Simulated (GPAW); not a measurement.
Computed results, one entry a study.

Optical response of AgBr. It takes space group Fm-3m (No. 225, cubic). Conventional cell: a = 5.740 Å, b = 5.740 Å, c = 5.740 Å, α = 90.00°, β = 90.00°, γ = 90.00°. Ag has 6 Br at 2.87 Å nearest. Br has 6 Ag at 2.87 Å nearest. Farther neighbours and most contacts between anions are not listed. The calculation used DFT, PBE, plane-wave PAW (GPAW data sets), scalar-relativistic, RPA, optical limit (and 1 further level or step) in GPAW 26.7.0, with response mesh 10×10×10, line width 0.15 eV, local field cutoff 50 eV, cutoff 500 eV, RPA kernel in one of its runs. The electronic dielectric constant ε∞, mean over x, y and z (by symmetry where fewer were run) (RPA) is 5.76 and the main peak of Im epsilon, first axis is 4.40 eV. It took 2 runs, 60 s in all on 1 thread of Arm Neoverse V2, shared host (the runs of this entry). At this level (PBE, RPA) AgBr has ε∞ = 5.76 and n = 2.43 at 1550 nm, and Im ε peaks at 4.4 eV. On the mesh the gap is 0.66 eV and the least direct gap 2.62 eV, so on this mesh the band edges lie at different points. The database entry behind the starting cell differs from later determinations by our own check (about 0.6 % short of the room-temperature cell). In this version of GPAW the matrix elements of the optical limit are incomplete, which can lower ε − 1 by up to a tenth where first-row anions or d states rule, and shift it by more in d metals. Excitons and phonon-assisted transitions are missing; PBE gaps are as a rule too small, which pulls the onset down and ε∞ up. Distinct maxima of Im ε, read by a parabola through the highest points, lie at 4.40 eV (11), 6.29 eV (4.4), 7.88 eV (4.1) and 9.69 eV (3.0).

```
Ag Br
1.0
     0.00000    2.87015    2.87015
     2.87015    0.00000    2.87015
     2.87015    2.87015    0.00000
Ag Br
1 1
Direct
  0.00000 0.00000 0.00000
  0.50000 0.50000 0.50000
```

[Machine, clock and banner lines and Python warnings are left out of the logs.]

[Logs are printed without paths, hosts, clocks, repeated set-up lines and the standing remarks that a program may print on its own settings, such as how far it seeks lower states.]

[Hosts, paths, dates, database ids (printed as entryN), source tags and the programs' standing remarks are cut or masked in the printed files.]
